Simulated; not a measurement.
# Collinear magnetic orders of RbMnF3, part 2 of 2

Does RbMnF3 prefer parallel or opposed moments?

Plane-wave spin-polarised DFT; first run at PBE with U = 4 eV on Mn d; each input names its own settings.

So far, largest site moment (μB): step 2 (order 1, typed as ferro +) 4.24; step 3 (order 2, typed as antiferro q=(0,0,1/2) +−) 4.24; step 4 (start 3: antiferro q=(0,1/2,1/2) +−) 4.23; step 5 (order 4, typed as antiferro q=(1/2,1/2,1/2) +−) 4.22.

**6. Start 5: antiferro q=(0,1/2,1/2) +−**

Level of this step: PBE with U = 4 eV on Mn d; plane-wave spin-polarised DFT, collinear, PAW, self-consistent single point; PAW set soft_1.

An open shell under U can end in several orbital states, so this order is run again from the occupation matrices of the lowest run so far.

The input, input.yaml:

```yaml
crystal:
  lattice:
    - [4.23247214, 0.0, 0.0]
    - [0.0, 8.46494428, 0.0]
    - [0.0, 4.23247214, 4.23247214]
  atoms:
    - { symbol: Rb, position: [0.0, 0.0, 0.0] }
    - { symbol: Rb, position: [0.0, 0.5, 0.0] }
    - { symbol: Mn, position: [0.5, 0.0, 0.5], spin: 4.5 }
    - { symbol: Mn, position: [0.5, 0.5, 0.5], spin: -4.5 }
    - { symbol: F, position: [0.5, 0.75, 0.5] }
    - { symbol: F, position: [0.5, 0.25, 0.5] }
    - { symbol: F, position: [0.5, 0.25, 0.0] }
    - { symbol: F, position: [0.5, 0.75, 0.0] }
    - { symbol: F, position: [0.0, 0.0, 0.5] }
    - { symbol: F, position: [0.0, 0.5, 0.5] }
magnetization:
  spin_polarized: true
kpoints:
  mp_grid: { grid: [6, 3, 6] }
hamiltonian:
  xc: pbe
  hubbard:
    occupation_matrices:
      a1_more:
        matrix:
          - [0.9942, 0.0, 0.0, 0.0, 0.0]
          - [0.0, 0.998, 0.0, 0.0, 0.0]
          - [0.0, 0.0, 0.998, 0.0, 0.0]
          - [0.0, 0.0, 0.0, 0.9942, 0.0]
          - [0.0, 0.0, 0.0, 0.0, 0.998]
      a1_less:
        matrix:
          - [0.0757, 0.0, 0.0, 0.0, 0.0]
          - [0.0, 0.0256, 0.0, 0.0, 0.0]
          - [0.0, 0.0, 0.0256, 0.0, 0.0]
          - [0.0, 0.0, 0.0, 0.0757, 0.0]
          - [0.0, 0.0, 0.0, 0.0, 0.0256]
    sites:
      - { site: 2, l: d, u_eff: 4.0, starting_ns: [{ spin: up, occupation_matrix: a1_more }, { spin: down, occupation_matrix: a1_less }] }
      - { site: 3, l: d, u_eff: 4.0, starting_ns: [{ spin: up, occupation_matrix: a1_less }, { spin: down, occupation_matrix: a1_more }] }
    projectors: ortho-atomic
  pseudopotentials: { kind: paw, paw: { folder: soft_1 } }
scf:
  occupations: { method: fermi_dirac, width: 0.05 }
  lower_state_search: "off"
checkpoint:
  write: ground.run
  compress: false
  write_wavefunctions: false
  write_every: 100000
```

On the command line:

```sh
$ dft run input.yaml --threads 4 --pin off --max-ram 8192MiB --backend cpu --events-out ev --progress --plain --runs-dir out
```

Numbers of over 12 decimals in the logs are rounded to 6 here.

The program printed:

```text
[...]
Crystal: 10 atoms, lattice volume = 151.639 Å³
Basis set: ecut = 420 eV, 2995 PW (Γ)
Bands: 60, of which v1, the nominal top of the filled ones, is band 45 counted from 1 (44 counted from 0)
Symmetry: 16 space group operations
[...]
k-points: 24 of 108
[...]
Starting moments: Σ|m| = 9 μB on 2 of 10 sites
[...]
Free energy (F): -19190.418450 eV
[...]
Internal energy: -19190.418450 eV  (E = F + TS)
E sigma→0 (E₀):  -19190.418450 eV
Fermi energy:    7.842878 eV
[...]
--- Specified on-site occupations, and those of the state reported ---
  electrons in the specified blocks: 10.4212 specified, 10.4193 found
[...]
Occupation matrices written to <dir>
[key lines of the parts left out:]
SCF converged after 13 iterations
Magnetization: 0.0000 μB (45.0000 up, 45.0000 down)
```

Run time: 7.8 s. Hardware: 4 threads of Arm Neoverse V1, shared host; peak memory 0.79 GiB.

The run ends antiferromagnetic, with moments up to 4.23 μB, 3.83 meV an atom below the first run in free energy.

It ends on the same state as the earlier run of this order.

**7. Run 6 (antiferro q=(0,0,1/2) +−)**

The same order again, its shells started from the orbital state of the lowest run.

input.yaml, the sections that differ from step 6:

```yaml
crystal:
  lattice:
    - [4.23247214, 0.0, 0.0]
    - [0.0, 4.23247214, 0.0]
    - [0.0, 0.0, 8.46494428]
  atoms:
    - { symbol: Rb, position: [0.0, 0.0, 0.0] }
    - { symbol: Rb, position: [0.0, 0.0, 0.5] }
    - { symbol: Mn, position: [0.5, 0.5, 0.25], spin: 4.5 }
    - { symbol: Mn, position: [0.5, 0.5, 0.75], spin: -4.5 }
    - { symbol: F, position: [0.5, 0.0, 0.25] }
    - { symbol: F, position: [0.5, 0.0, 0.75] }
    - { symbol: F, position: [0.5, 0.5, 0.0] }
    - { symbol: F, position: [0.5, 0.5, 0.5] }
    - { symbol: F, position: [0.0, 0.5, 0.25] }
    - { symbol: F, position: [0.0, 0.5, 0.75] }
kpoints:
  mp_grid: { grid: [6, 6, 3] }
# magnetization, hamiltonian, scf, checkpoint: as in step 6
```

The program printed:

```text
[...]
Crystal: 10 atoms, lattice volume = 151.639 Å³
Basis set: ecut = 420 eV, 2965 PW (Γ)
Bands: 60, of which v1, the nominal top of the filled ones, is band 45 counted from 1 (44 counted from 0)
Symmetry: 16 space group operations
[...]
k-points: 20 of 108
[...]
Starting moments: Σ|m| = 9 μB on 2 of 10 sites
[...]
Free energy (F): -19190.399498 eV
[...]
Internal energy: -19190.399498 eV  (E = F + TS)
E sigma→0 (E₀):  -19190.399498 eV
Fermi energy:    8.032535 eV
[...]
--- Specified on-site occupations, and those of the state reported ---
  electrons in the specified blocks: 10.4212 specified, 10.4117 found
[...]
Occupation matrices written to <dir>
[key lines of the parts left out:]
SCF converged after 14 iterations
Magnetization: 0.0000 μB (45.0000 up, 45.0000 down)
```

Run time: 6.7 s. Hardware: 4 threads; peak memory 0.71 GiB; 25 s of CPU time.

The run ends antiferromagnetic, with moments up to 4.24 μB, 1.94 meV an atom below the first run in free energy.

It ends on the same state as the earlier run of this order.

**8. Order 7, typed as ferro +**

The same order again, its shells started from the orbital state of the lowest run.

The input, input.yaml:

```yaml
crystal:
  lattice:
    - [4.23247214, 0.0, 0.0]
    - [0.0, 4.23247214, 0.0]
    - [0.0, 0.0, 4.23247214]
  atoms:
    - { symbol: Rb, position: [0.0, 0.0, 0.0] }
    - { symbol: Mn, position: [0.5, 0.5, 0.5], spin: 4.5 }
    - { symbol: F, position: [0.5, 0.0, 0.5] }
    - { symbol: F, position: [0.5, 0.5, 0.0] }
    - { symbol: F, position: [0.0, 0.5, 0.5] }
magnetization:
  spin_polarized: true
kpoints:
  mp_grid: { grid: [6, 6, 6] }
hamiltonian:
  xc: pbe
  hubbard:
    occupation_matrices:
      a1_more:
        matrix:
          - [0.9942, 0.0, 0.0, 0.0, 0.0]
          - [0.0, 0.998, 0.0, 0.0, 0.0]
          - [0.0, 0.0, 0.998, 0.0, 0.0]
          - [0.0, 0.0, 0.0, 0.9942, 0.0]
          - [0.0, 0.0, 0.0, 0.0, 0.998]
      a1_less:
        matrix:
          - [0.0757, 0.0, 0.0, 0.0, 0.0]
          - [0.0, 0.0256, 0.0, 0.0, 0.0]
          - [0.0, 0.0, 0.0256, 0.0, 0.0]
          - [0.0, 0.0, 0.0, 0.0757, 0.0]
          - [0.0, 0.0, 0.0, 0.0, 0.0256]
    sites:
      - { site: 1, l: d, u_eff: 4.0, starting_ns: [{ spin: up, occupation_matrix: a1_more }, { spin: down, occupation_matrix: a1_less }] }
    projectors: ortho-atomic
  pseudopotentials: { kind: paw, paw: { folder: soft_1 } }
scf:
  occupations: { method: fermi_dirac, width: 0.05 }
  lower_state_search: "off"
checkpoint:
  write: ground.run
  compress: false
  write_wavefunctions: false
  write_every: 100000
```

The program printed:

```text
[...]
Crystal: 5 atoms, lattice volume = 75.820 Å³
Basis set: ecut = 420 eV, 1503 PW (Γ)
Bands: 30, of which v1, the nominal top of the filled ones, is band 23 counted from 1 (22 counted from 0)
Symmetry: 48 space group operations
[...]
k-points: 20 of 216
[...]
Starting moments: Σ|m| = 4.5 μB on 1 of 5 sites
[...]
Free energy (F): -9595.190073 eV
[...]
Internal energy: -9595.190073 eV  (E = F + TS)
E sigma→0 (E₀):  -9595.190073 eV
Fermi energy:    7.916261 eV
[...]
--- Specified on-site occupations, and those of the state reported ---
  electrons in the specified blocks: 5.2106 specified, 5.2020 found
[...]
Occupation matrices written to <dir>
[key lines of the parts left out:]
SCF converged after 12 iterations
Magnetization: 5.0000 μB (25.0000 up, 20.0000 down)
```

Run time: 2.5 s. Hardware: 4 threads; peak memory 0.38 GiB; 8.6 s of CPU time.

The run ends ferromagnetic, with moments up to 4.24 μB.

It ends on the same state as the earlier run of this order.

**9. Energies of the orders**

Lowest of the starts tried; no proof of the ground state. Ranking, by row:

```csv
typed order,final state,order kept,energy over the lowest (meV an atom),energy (meV a magnetic atom),largest moment (μB),net moment (μB a cell),atoms
"antiferro q=(1/2,1/2,1/2) +-",antiferromagnetic,yes,0,0,4.223,0,10
"antiferro q=(0,1/2,1/2) +-",antiferromagnetic,yes,1.664,8.318,4.229,0,10
"antiferro q=(0,0,1/2) +-",antiferromagnetic,yes,3.559,17.79,4.236,0,10
ferro +,ferromagnetic,yes,5.494,27.47,4.243,5,5
```

**10. Do the couplings give these energies?**

Couplings from a run on the lowest state (constrained moments), the nearest shells, then any above a tenth of the largest J:

```csv
pair,distance (Å),mean J (meV),range within the shell (meV)
Mn–Mn,4.23,-2.33,0.0055
Mn–Mn,5.99,-0.0276,0
Mn–Mn,7.33,-0.00123,0
Mn–Mn,8.46,0.00782,0
Mn–Mn,9.46,9.0e-5,0
```

With E = −Σ J e·e over ordered pairs, summed pair by pair out to 10.37 Å, the orders cost (meV a magnetic atom):

```csv
typed order,self-consistent,from the couplings
"antiferro q=(1/2,1/2,1/2) +-",0.0,0.0
"antiferro q=(0,1/2,1/2) +-",8.3,8.9
"antiferro q=(0,0,1/2) +-",17.8,18.2
ferro +,27.5,28.0
```

**11. Outcome**

| Item | Value |
| --- | --- |
| lowest state found | antiferromagnetic (typed antiferro q=(1/2,1/2,1/2) +−) |
| largest site moment in that state | 4.22 μB |
| net moment a cell in that state | 0 μB |
| next state | antiferromagnetic, 8.32 meV a magnetic atom higher |

Of the runs that finished, the antiferromagnetic state from the start «antiferro q=(1/2,1/2,1/2) +−» lies lowest, with moments up to 4.22 μB, 8.3 meV a magnetic atom below the next, another antiferromagnetic state. The moments on Mn change by no more than 1 % between the orders, so they keep their size. The couplings rank the orders as the self-consistent runs do; the largest miss is 0.556 meV, on an order at 8.32 meV.

What this leaves open: Only 4 distinct collinear end states were compared; further patterns, canted and longer-period orders are not in the ranking. The cell is a computed entry of a database, at its computed volume; whether it is the phase that this substance takes at low temperature was not checked, so the results belong to this structure alone. The program's own search for lower states was off in the run that this rests on.

[Logs and program files are shortened in this print: banners, set-up blocks, solver, clock and traceback lines can be left out without a mark of their own.]

[Logs are printed without paths, hosts, clocks, repeated set-up lines and the standing remarks that a program may print on its own settings, such as how far it seeks lower states.]

[Hosts, paths, dates, database ids (printed as entryN), source tags and the programs' standing remarks are cut or masked in the printed files.]

[Where a cell is said to come from a database of computed structures, the database is the Materials Project.]
